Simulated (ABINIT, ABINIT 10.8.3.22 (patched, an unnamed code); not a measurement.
# LiH (Fm-3m): changed settings of a GW run in ABINIT

What do changed inputs do to GW on LiH (Fm-3m)?

Program: ABINIT 10.8.3.22 (patched build). Level of theory: PBE and many-body steps on it, plane waves. Results are calculated unless marked as measured.

The database entry behind the starting cell differs from later determinations by our own check (the deuteride, about 0.2 % short), so it need not match the best structure at ambient conditions.

## Step 1: The starting structure

It takes space group Fm-3m (No. 225, cubic). Conventional cell: a = 4.074 Å, b = 4.074 Å, c = 4.074 Å, α = 90.00°, β = 90.00°, γ = 90.00°. Li has 6 H at 2.04 Å nearest. Nearest to H lie 6 Li at 2.04 Å. Farther neighbours are not listed.

The cell and positions come from the Crystallography Open Database and are kept as given unless a step says otherwise.

## Step 2: Screening, 6×6×6 mesh, 46 bands, screening to 141.5 eV

This step: ABINIT 10.8.3.22 (patched build); RPA screening on PBE, plane waves, norm-conserving pseudopotentials.

The RPA dielectric matrix is built and inverted for each q.

Input file run.abi:

```
acell 3*1.0 Angstrom
rprim 
  -0.000000000000 2.036750000000 2.036750000000
  2.036750000000 -0.000000000000 2.036750000000
  2.036750000000 2.036750000000 -0.000000000000
ntypat 2
znucl 3 1
natom 2
typat 1 2
xred 
  0.000000000000 0.000000000000 0.000000000000
  0.500000000000 0.500000000000 0.500000000000
pp_dirpath "pseudos"
pseudos "Li.upf, H.upf"
ecut 33
ngkpt 6 6 6
nshiftk 1
shiftk 0 0 0
kptopt 1
chksymbreak 0
istwfk *1
occopt 1
irdwfk 1
optdriver 3
nband 46
ecuteps 5.2
inclvkb 2
awtr 1
symchi 1
indata_prefix "in"
outdata_prefix "out"
tmpdata_prefix "tmp"
```

On the command line:

```sh
$ abinit run.abi > log
```

The program printed:

```text
.Version 10.8.3.22 of ABINIT. v10.8.2 released Aug 2026.

 Symmetries : space group Fm -3 m (#225); Bravais cF (face-center cubic)
[... echo of the input left out ...]
== DATASET  1 ==================================================================
-   mpi_nproc: 1, omp_nthreads: -1 (-1 if OMP is not activated)

--- !DatasetInfo
iteration_state: {dtset: 1, }
dimensions: {natom: 2, nkpt: 16, mband: 46, nsppol: 1, nspinor: 1, nspden: 1, mpw: 1056, }
cutoff_energies: {ecut:  33.0, pawecutdg:  -1.0, }
electrons: {nelect:   4.00000000E+00, charge:   0.00000000E+00, occopt:   1.00000000E+00, tsmear:   1.00000000E-02, }

 SCREENING: Calculation of the susceptibility and dielectric matrices

 Based on a program developped by R.W. Godby, V. Olevano, G. Onida, and L. Reining.
 Incorporated in ABINIT by V. Olevano, G.-M. Rignanese, and M. Torrent.
.Using double precision arithmetic ; gwpc =  8

[... cell and pseudopotentials left out ...]
--------------------------------------------------------------------------------

 ==== K-mesh for the wavefunctions ====
 Number of points in the irreducible wedge :    16
[... list of points left out ...]
 Together with 48 symmetry operations and time-reversal symmetry
 yields   216 points in the full Brillouin Zone.

 ==== Q-mesh for the screening function ====
 Number of points in the irreducible wedge :    16
[... list of points left out ...]
 Together with 48 symmetry operations and time-reversal symmetry
 yields   216 points in the full Brillouin Zone.

 setmesh: FFT mesh size selected  =    20x   20x   20
          total number of points  =         8000

 vcoul_init : cutoff-mode = AUXILIARY_FUNCTION
 q-points for optical limit:   1
     1)      0.000010    0.000020    0.000030

- screening: taking advantage of time-reversal symmetry
- Maximum band index for partially occupied states nbvw = 2
- Remaining bands to be divided among processors   nbcw = 44
- Number of bands treated by each node ~44

 Number of electrons calculated from density =    4.0000; Expected =    4.0000
 average of density, n =  0.035077
 r_s =    1.8951
 omega_plasma =   18.0662 [eV]

 calculating chi0 at frequencies [eV] :
  1    0.000000E+00    0.000000E+00
  2    0.000000E+00    1.806615E+01

--------------------------------------------------------------------------------
  q-point number  1        q = ( 0.000000, 0.000000, 0.000000) [r.l.u.]
--------------------------------------------------------------------------------
[... chi0 elements left out ...]
 For q-point:  0.000010 0.000020 0.000030
  dielectric constant =   4.1837
  dielectric constant without local fields =   4.5871

  Average fulfillment of the sum rule on Im[epsilon] for q-point    1 :     80.79  [%]
[... wings left out ...]
  q-point number  2        q = ( 0.166667, 0.000000, 0.000000) [r.l.u.]
--------------------------------------------------------------------------------
[... chi0 elements left out ...]
  Average fulfillment of the sum rule on Im[epsilon] for q-point    2 :     92.13  [%]

 [... 14 further q-points ...]
```

It took 10 s on 1 MPI rank of Intel Xeon Platinum 8375C at 2.90GHz (Ice Lake), shared host; peak memory 0.16 GiB.

Numbers from this step:

| Property | Result |
| --- | --- |
| ε∞ with local fields, on this mesh, along the program's q direction | 4.184 |
| the same without local fields | 4.587 |
| plasma frequency | 18.07 eV |
| plane waves in the screening matrix | 59 |

Local fields lower ε∞ by 9 %.

## Step 3: Base

The self-energy is evaluated for the states that the input lists, and the levels follow from it, in one-shot runs by the linearised quasiparticle equation.

This step: G0W0 on PBE, plane waves, norm-conserving pseudopotentials.

run.abi: that of step 2 with these lines changed.

```diff
@@ -23,8 +23,17 @@
 irdwfk 1
-optdriver 3
+optdriver 4
 nband 46
+gwcalctyp 0
+ecutsigx 33
+symsigma 1
+nkptgw 2
+kptgw 
+  0.5000000000 0.5000000000 0.0000000000
+  0.0000000000 0.0000000000 0.0000000000
+bdgw 
+  1 5
+  1 6
 ecuteps 5.2
-inclvkb 2
-awtr 1
-symchi 1
+irdscr 1
+ppmodel 1
 indata_prefix "in"
```

On the command line:

```sh
$ abinit run.abi > log
```

The program printed:

```text
.Version 10.8.3.22 of ABINIT. v10.8.2 released Aug 2026.

 Symmetries : space group Fm -3 m (#225); Bravais cF (face-center cubic)
[... echo of the input left out ...]
== DATASET  1 ==================================================================
-   mpi_nproc: 1, omp_nthreads: -1 (-1 if OMP is not activated)

--- !DatasetInfo
iteration_state: {dtset: 1, }
dimensions: {natom: 2, nkpt: 16, mband: 46, nsppol: 1, nspinor: 1, nspden: 1, mpw: 1056, }
cutoff_energies: {ecut:  33.0, pawecutdg:  -1.0, }
electrons: {nelect:   4.00000000E+00, charge:   0.00000000E+00, occopt:   1.00000000E+00, tsmear:   1.00000000E-02, }

 SIGMA: Calculation of the GW corrections

 Based on a program developped by R.W. Godby, V. Olevano, G. Onida, and L. Reining.
 Incorporated in ABINIT by V. Olevano, G.-M. Rignanese, and M. Torrent.
.Using double precision arithmetic ; gwpc =  8

[... cell and pseudopotentials left out ...]
--------------------------------------------------------------------------------

 ==== K-mesh for the wavefunctions ====
 Number of points in the irreducible wedge :    16
[... list of points left out ...]
 Together with 48 symmetry operations and time-reversal symmetry
 yields   216 points in the full Brillouin Zone.

 ==== Q-mesh for screening function ====
 Number of points in the irreducible wedge :    16
[... list of points left out ...]
 Together with 48 symmetry operations and time-reversal symmetry
 yields   216 points in the full Brillouin Zone.

 vcoul_init : cutoff-mode = AUXILIARY_FUNCTION
 q-points for optical limit:   1
     1)      0.000010    0.000020    0.000030
 setmesh: FFT mesh size selected  =    30x   30x   30
          total number of points  =        27000

 Number of electrons calculated from density =    4.0000; Expected =    4.0000
 average of density, n =  0.035077
 r_s =    1.8951
 omega_plasma =   18.0662 [eV]

 === KS Band Gaps ===
  >>>> For spin  1
   Minimum direct gap =   3.0221 [eV], located at k-point      :   0.5000  0.5000  0.0000
   Fundamental gap    =   3.0221 [eV], Top of valence bands at :   0.5000  0.5000  0.0000
                                       Bottom of conduction at :   0.5000  0.5000  0.0000
 SIGMA fundamental parameters:
 PLASMON POLE MODEL  1
 number of plane-waves for SigmaX                 1037
 number of plane-waves for SigmaC and W             59
 number of plane-waves for wavefunctions          1037
 number of bands                                    46
 number of independent spin polarizations            1
 number of spinorial components                      1
 number of k-points in IBZ                          16
 number of q-points in IBZ                          16
 number of symmetry operations                      48
 number of k-points in BZ                          216
 number of q-points in BZ                          216
 number of frequencies for dSigma/dE                 9
 frequency step for dSigma/dE [eV]                0.25
 number of omega for Sigma on real axis              0
 max omega for Sigma on real axis  [eV]           0.00
 zcut for avoiding poles [eV]                     0.10

 EPSILON^-1 parameters (SCR file):
 dimension of the eps^-1 matrix on file             59
 dimension of the eps^-1 matrix used                59
 number of plane-waves for wavefunctions          1037
 number of bands                                    46
 number of q-points in IBZ                          16
 number of frequencies                               2
 number of real frequencies                          1
 number of imag frequencies                          1

 matrix elements of self-energy operator (all in [eV])

 Perturbative Calculation

--- !SelfEnergy_ee
iteration_state: {dtset: 1, }
kpoint     : [   0.500,    0.500,    0.000, ]
spin       : 1
KS_gap     :    3.022
QP_gap     :    4.848
Delta_QP_KS:    1.826
data: !SigmaeeData |
     Band     E0 <VxcDFT>   SigX SigC(E0)      Z dSigC/dE  Sig(E)    E-E0       E
        1 -44.599 -25.708 -39.768   5.171   0.786  -0.272 -32.698  -6.990 -51.588
        2  -0.348 -11.307 -14.604   1.635   0.771  -0.296 -12.589  -1.282  -1.630
        3   2.674  -7.646  -3.654  -3.320   0.810  -0.235  -7.102   0.545   3.219
        4  10.239  -8.235  -2.665  -4.483   0.778  -0.285  -7.389   0.846  11.085
        5  10.239  -8.235  -2.665  -4.483   0.778  -0.285  -7.389   0.846  11.085

--- !SelfEnergy_ee
iteration_state: {dtset: 1, }
kpoint     : [   0.000,    0.000,    0.000, ]
spin       : 1
KS_gap     :   20.729
QP_gap     :   22.942
Delta_QP_KS:    2.213
data: !SigmaeeData |
     Band     E0 <VxcDFT>   SigX SigC(E0)      Z dSigC/dE  Sig(E)    E-E0       E
        1 -44.649 -25.626 -39.706   5.175   0.778  -0.285 -32.558  -6.933 -51.582
        2  -5.602  -9.916 -15.613   3.467   0.713  -0.403 -11.505  -1.589  -7.191
        3  15.128 -11.719  -4.658  -6.119   0.663  -0.509 -11.095   0.624  15.752
        4  17.057  -8.963  -2.437  -5.381   0.699  -0.431  -8.163   0.800  17.857
        5  17.057  -8.963  -2.437  -5.381   0.699  -0.431  -8.163   0.800  17.857
        6  17.057  -8.963  -2.437  -5.381   0.699  -0.431  -8.163   0.800  17.857

== END DATASET(S) ==============================================================
================================================================================

 -outvars: echo values of variables after computation  --------
           etotal      0.0000000000E+00
            nband          46
             nkpt          16
          spgroup         225
 [... the other variables as echoed above ...]

 Calculation completed.
```

Wall time 3.7 s (1 MPI rank); peak memory 0.17 GiB.

Numbers from this step:

```yaml
g0w0_gap_on_the_points_computed: 4.849 eV
starting_gap_on_the_mesh: 3.022 eV
k_of_the_valence_top: 0.5, 0.5, 0
k_of_the_conduction_bottom: 0.5, 0.5, 0
z_at_the_valence_top: 0.771
z_at_the_conduction_bottom: 0.81
least_direct_g0w0_gap_on_the_computed_points: 4.849 eV
```

The gap on the mesh goes from 3.02 eV to 4.85 eV, a correction of +1.83 eV.

## Step 4: Scissors in G

run.abi: that of step 3 with these lines changed.

```diff
@@ -38,2 +38,3 @@
 ppmodel 1
+mbpt_sciss 0.5 eV
 indata_prefix "in"
```

On the command line:

```sh
$ abinit run.abi > log
```

The program printed:

```text
.Version 10.8.3.22 of ABINIT. v10.8.2 released Aug 2026.

 Symmetries : space group Fm -3 m (#225); Bravais cF (face-center cubic)
[... echo of the input left out ...]
== DATASET  1 ==================================================================
-   mpi_nproc: 1, omp_nthreads: -1 (-1 if OMP is not activated)

--- !DatasetInfo
iteration_state: {dtset: 1, }
dimensions: {natom: 2, nkpt: 16, mband: 46, nsppol: 1, nspinor: 1, nspden: 1, mpw: 1056, }
cutoff_energies: {ecut:  33.0, pawecutdg:  -1.0, }
electrons: {nelect:   4.00000000E+00, charge:   0.00000000E+00, occopt:   1.00000000E+00, tsmear:   1.00000000E-02, }

 SIGMA: Calculation of the GW corrections

 Based on a program developped by R.W. Godby, V. Olevano, G. Onida, and L. Reining.
 Incorporated in ABINIT by V. Olevano, G.-M. Rignanese, and M. Torrent.
.Using double precision arithmetic ; gwpc =  8

[... cell and pseudopotentials left out ...]
--------------------------------------------------------------------------------

 ==== K-mesh for the wavefunctions ====
 Number of points in the irreducible wedge :    16
[... list of points left out ...]
 Together with 48 symmetry operations and time-reversal symmetry
 yields   216 points in the full Brillouin Zone.

 ==== Q-mesh for screening function ====
 Number of points in the irreducible wedge :    16
[... list of points left out ...]
 Together with 48 symmetry operations and time-reversal symmetry
 yields   216 points in the full Brillouin Zone.

 vcoul_init : cutoff-mode = AUXILIARY_FUNCTION
 q-points for optical limit:   1
     1)      0.000010    0.000020    0.000030
 setmesh: FFT mesh size selected  =    30x   30x   30
          total number of points  =        27000

 Number of electrons calculated from density =    4.0000; Expected =    4.0000
[...]
max omega for Sigma on real axis  [eV]           0.00
 zcut for avoiding poles [eV]                     0.10
 scissor energy [eV]                              0.50

 EPSILON^-1 parameters (SCR file):
 dimension of the eps^-1 matrix on file             59
 dimension of the eps^-1 matrix used                59
 number of plane-waves for wavefunctions          1037
 number of bands                                    46
 number of q-points in IBZ                          16
 number of frequencies                               2
 number of real frequencies                          1
 number of imag frequencies                          1

 matrix elements of self-energy operator (all in [eV])

 Perturbative Calculation

--- !SelfEnergy_ee
iteration_state: {dtset: 1, }
kpoint     : [   0.500,    0.500,    0.000, ]
spin       : 1
KS_gap     :    3.022
QP_gap     :    4.910
Delta_QP_KS:    1.888
data: !SigmaeeData |
     Band     E0 <VxcDFT>   SigX SigC(E0)      Z dSigC/dE  Sig(E)    E-E0       E
        1 -44.599 -25.708 -39.768   5.172   0.786  -0.272 -32.697  -6.989 -51.588
        2  -0.348 -11.307 -14.604   1.666   0.773  -0.294 -12.567  -1.260  -1.608
        3   2.674  -7.646  -3.654  -3.335   0.811  -0.234  -7.018   0.628   3.302
[...]
--- !SelfEnergy_ee
iteration_state: {dtset: 1, }
kpoint     : [   0.000,    0.000,    0.000, ]
spin       : 1
KS_gap     :   20.729
QP_gap     :   23.095
Delta_QP_KS:    2.365
data: !SigmaeeData |
     Band     E0 <VxcDFT>   SigX SigC(E0)      Z dSigC/dE  Sig(E)    E-E0       E
[...]
5  17.057  -8.963  -2.437  -5.383   0.699  -0.431  -8.014   0.949  18.006
        6  17.057  -8.963  -2.437  -5.383   0.699  -0.431  -8.014   0.949  18.006

== END DATASET(S) ==============================================================
================================================================================

 -outvars: echo values of variables after computation  --------
           etotal      0.0000000000E+00
            nband          46
             nkpt          16
          spgroup         225
 [... the other variables as echoed above ...]

 Calculation completed.
```

The job ended after 3.7 s (1 MPI rank; peak memory 0.17 GiB).

Numbers from this step:

```
G0W0 gap on the points computed              : 4.91 eV
starting gap on the mesh                     : 3.022 eV
k of the valence top                         : 0.5, 0.5, 0
k of the conduction bottom                   : 0.5, 0.5, 0
Z at the valence top                         : 0.773
Z at the conduction bottom                   : 0.811
least direct G0W0 gap on the computed points : 4.91 eV
```

## Step 5: More bands than the file holds

run.abi: that of step 4 with these lines changed.

```diff
@@ -24,3 +24,3 @@
 optdriver 4
-nband 46
+nband 330
 gwcalctyp 0
@@ -38,3 +38,2 @@
 ppmodel 1
-mbpt_sciss 0.5 eV
 indata_prefix "in"
```

On the command line:

```sh
$ abinit run.abi > log
```

The program printed:

```text
.Version 10.8.3.22 of ABINIT. v10.8.2 released Aug 2026.

 Symmetries : space group Fm -3 m (#225); Bravais cF (face-center cubic)
================================================================================
 Values of the parameters that define the memory need of the present run
     intxc =       0    ionmov =       0      iscf =       7    lmnmax =       4
     lnmax =       4     mgfft =      30  mpssoang =       2    mqgrid =    3001
     natom =       2  nloc_mem =       1    nspden =       1   nspinor =       1
    nsppol =       1      nsym =      48    n1xccc =       0    ntypat =       2
    occopt =       1   xclevel =       2
-    mband =         330        mffmem =           1         mkmem =          16
       mpw =        1056          nfft =       27000          nkpt =          16
================================================================================
  Rough estimation (10% accuracy) of disk space for files :
================================================================================

--------------------------------------------------------------------------------
------------- Echo of variables that govern the present computation ------------
--------------------------------------------------------------------------------
 -outvars: echo values of preprocessed input variables --------
            acell      1.8897261259E+00  1.8897261259E+00  1.8897261259E+00 Bohr

             bdgw           1       5       1       6
      chksymbreak           0
             ecut      3.30000000E+01 Hartree
          ecuteps      5.20000000E+00 Hartree
         ecutsigx      3.30000000E+01 Hartree
          ecutwfn      3.30000000E+01 Hartree
-          fftalg         112
           irdscr           1
           irdwfk           1

[...]
cutoff_energies: {ecut:  33.0, pawecutdg:  -1.0, }
electrons: {nelect:   4.00000000E+00, charge:   0.00000000E+00, occopt:   1.00000000E+00, tsmear:   1.00000000E-02, }

 SIGMA: Calculation of the GW corrections

 Based on a program developped by R.W. Godby, V. Olevano, G. Onida, and L. Reining.
 Incorporated in ABINIT by V. Olevano, G.-M. Rignanese, and M. Torrent.
.Using double precision arithmetic ; gwpc =  8

 Real(R)+Recip(G) space primitive vectors, cartesian coordinates (Bohr,Bohr^-1):
 R(1)=  0.0000000  3.8488997  3.8488997  G(1)= -0.1299073  0.1299073  0.1299073
 R(2)=  3.8488997  0.0000000  3.8488997  G(2)=  0.1299073 -0.1299073  0.1299073
 R(3)=  3.8488997  3.8488997  0.0000000  G(3)=  0.1299073  0.1299073 -0.1299073
 Unit cell volume ucvol=  1.1403542E+02 bohr^3
 Angles (23,13,12)=  6.00000000E+01  6.00000000E+01  6.00000000E+01 degrees

--- Pseudopotential description ------------------------------------------------
- Li Generated using ONCVPSP code by D. R. Hamann
-  3.00000   3.00000  171031                  znucl, zion, pspdat
12 -101130 1 -1 1944                          pspcod,pspxc,lmax,lloc,mmax
     nproj     2     2
  pspatm : epsatm=    2.74360059
         --- l  ekb(1:nproj) -->
[...]
1   -2.250661   -0.474685
 pspatm: atomic psp has been read  and splines computed

- H Generated using ONCVPSP code by D. R. Hamann
-  1.00000   1.00000  171031                  znucl, zion, pspdat
12 -101130 1 -1 1166                          pspcod,pspxc,lmax,lloc,mmax
     nproj     2     1
  pspatm : epsatm=    0.36186929
         --- l  ekb(1:nproj) -->
             0   -1.701123   -0.534484
             1   -0.503321
 pspatm: atomic psp has been read  and splines computed

   1.24218795E+01                                ecore*ucvol(ha*bohr**3)
--------------------------------------------------------------------------------

--- !ERROR
message: |
    Number of bands stored WFK file is less than required.
    WFK mband: 120, self-energy nband: 330

--- from the log ---
Number of bands stored WFK file is less than required.
    WFK mband: 120, self-energy nband: 330
```

The job ended after 0.77 s (1 MPI rank; peak memory 0.05 GiB).

The run stopped with an error after 0.77 s.

The program's words: Number of bands stored WFK file is less than required. WFK mband: 120, self-energy nband: 330

The fault put into this input: more bands than the file holds.

## Step 6: The runs together

Times are wall times on 1 MPI rank of Intel Xeon Platinum 8375C at 2.90GHz (Ice Lake), shared host, good to a factor of about two. A run's time includes the screening step that it read.

| run | mesh | bands | screening cutoff (eV) | DFT gap (eV) | gap on the mesh (eV) | direct (eV) | ε∞ used | time |
| --- | --- | --- | --- | --- | --- | --- | --- | --- |
| base | 6×6×6 | 46 | 141.5 | 3.022 | 4.849 | 4.849 | 4.18 | 14 s |
| scissors in G | 6×6×6 | 46 | 141.5 | 3.022 | 4.910 | 4.910 | 4.18 | 14 s |

## Step 7: What came out

```json
{"base": "4.849 eV", "scissors in G": "4.910 eV", "known limits": "not at the basis limit"}
```

Scissors in G: +0.061 eV against base (keys changed: mbpt_sciss). Bands and cutoff are finite, so the gap is not at the basis limit. The miss can reach some tenths of an eV and take either sign; the mesh is an error of its own. In the G0W0 runs levels were corrected at 2 k points alone, so a gap called «on the mesh» is the least over those, and an edge elsewhere would be missed.

[Paths, hosts, dates, memory and timing lines, banners, echoed tables and standing remarks are left out of the program output.]

[Logs are printed without paths, hosts, clocks, repeated set-up lines and the standing remarks that a program may print on its own settings, such as how far it seeks lower states.]

[Runs of the session that timed out or met a known fault of the program may be left out.]

[Hosts, paths, dates, database ids (printed as entryN), source tags and the programs' standing remarks are cut or masked in the printed files.]

[G0W0 gaps are taken among the corrected bands and points alone; a level outside them can change the order at an edge.]

[Where the unnamed code stands beside ABINIT at settings called matched, ABINIT's density can come from a denser mesh and the files from another edition; pairs whose starting gaps differed by over 0.03 eV were left out, so agreement reads better than it is.]
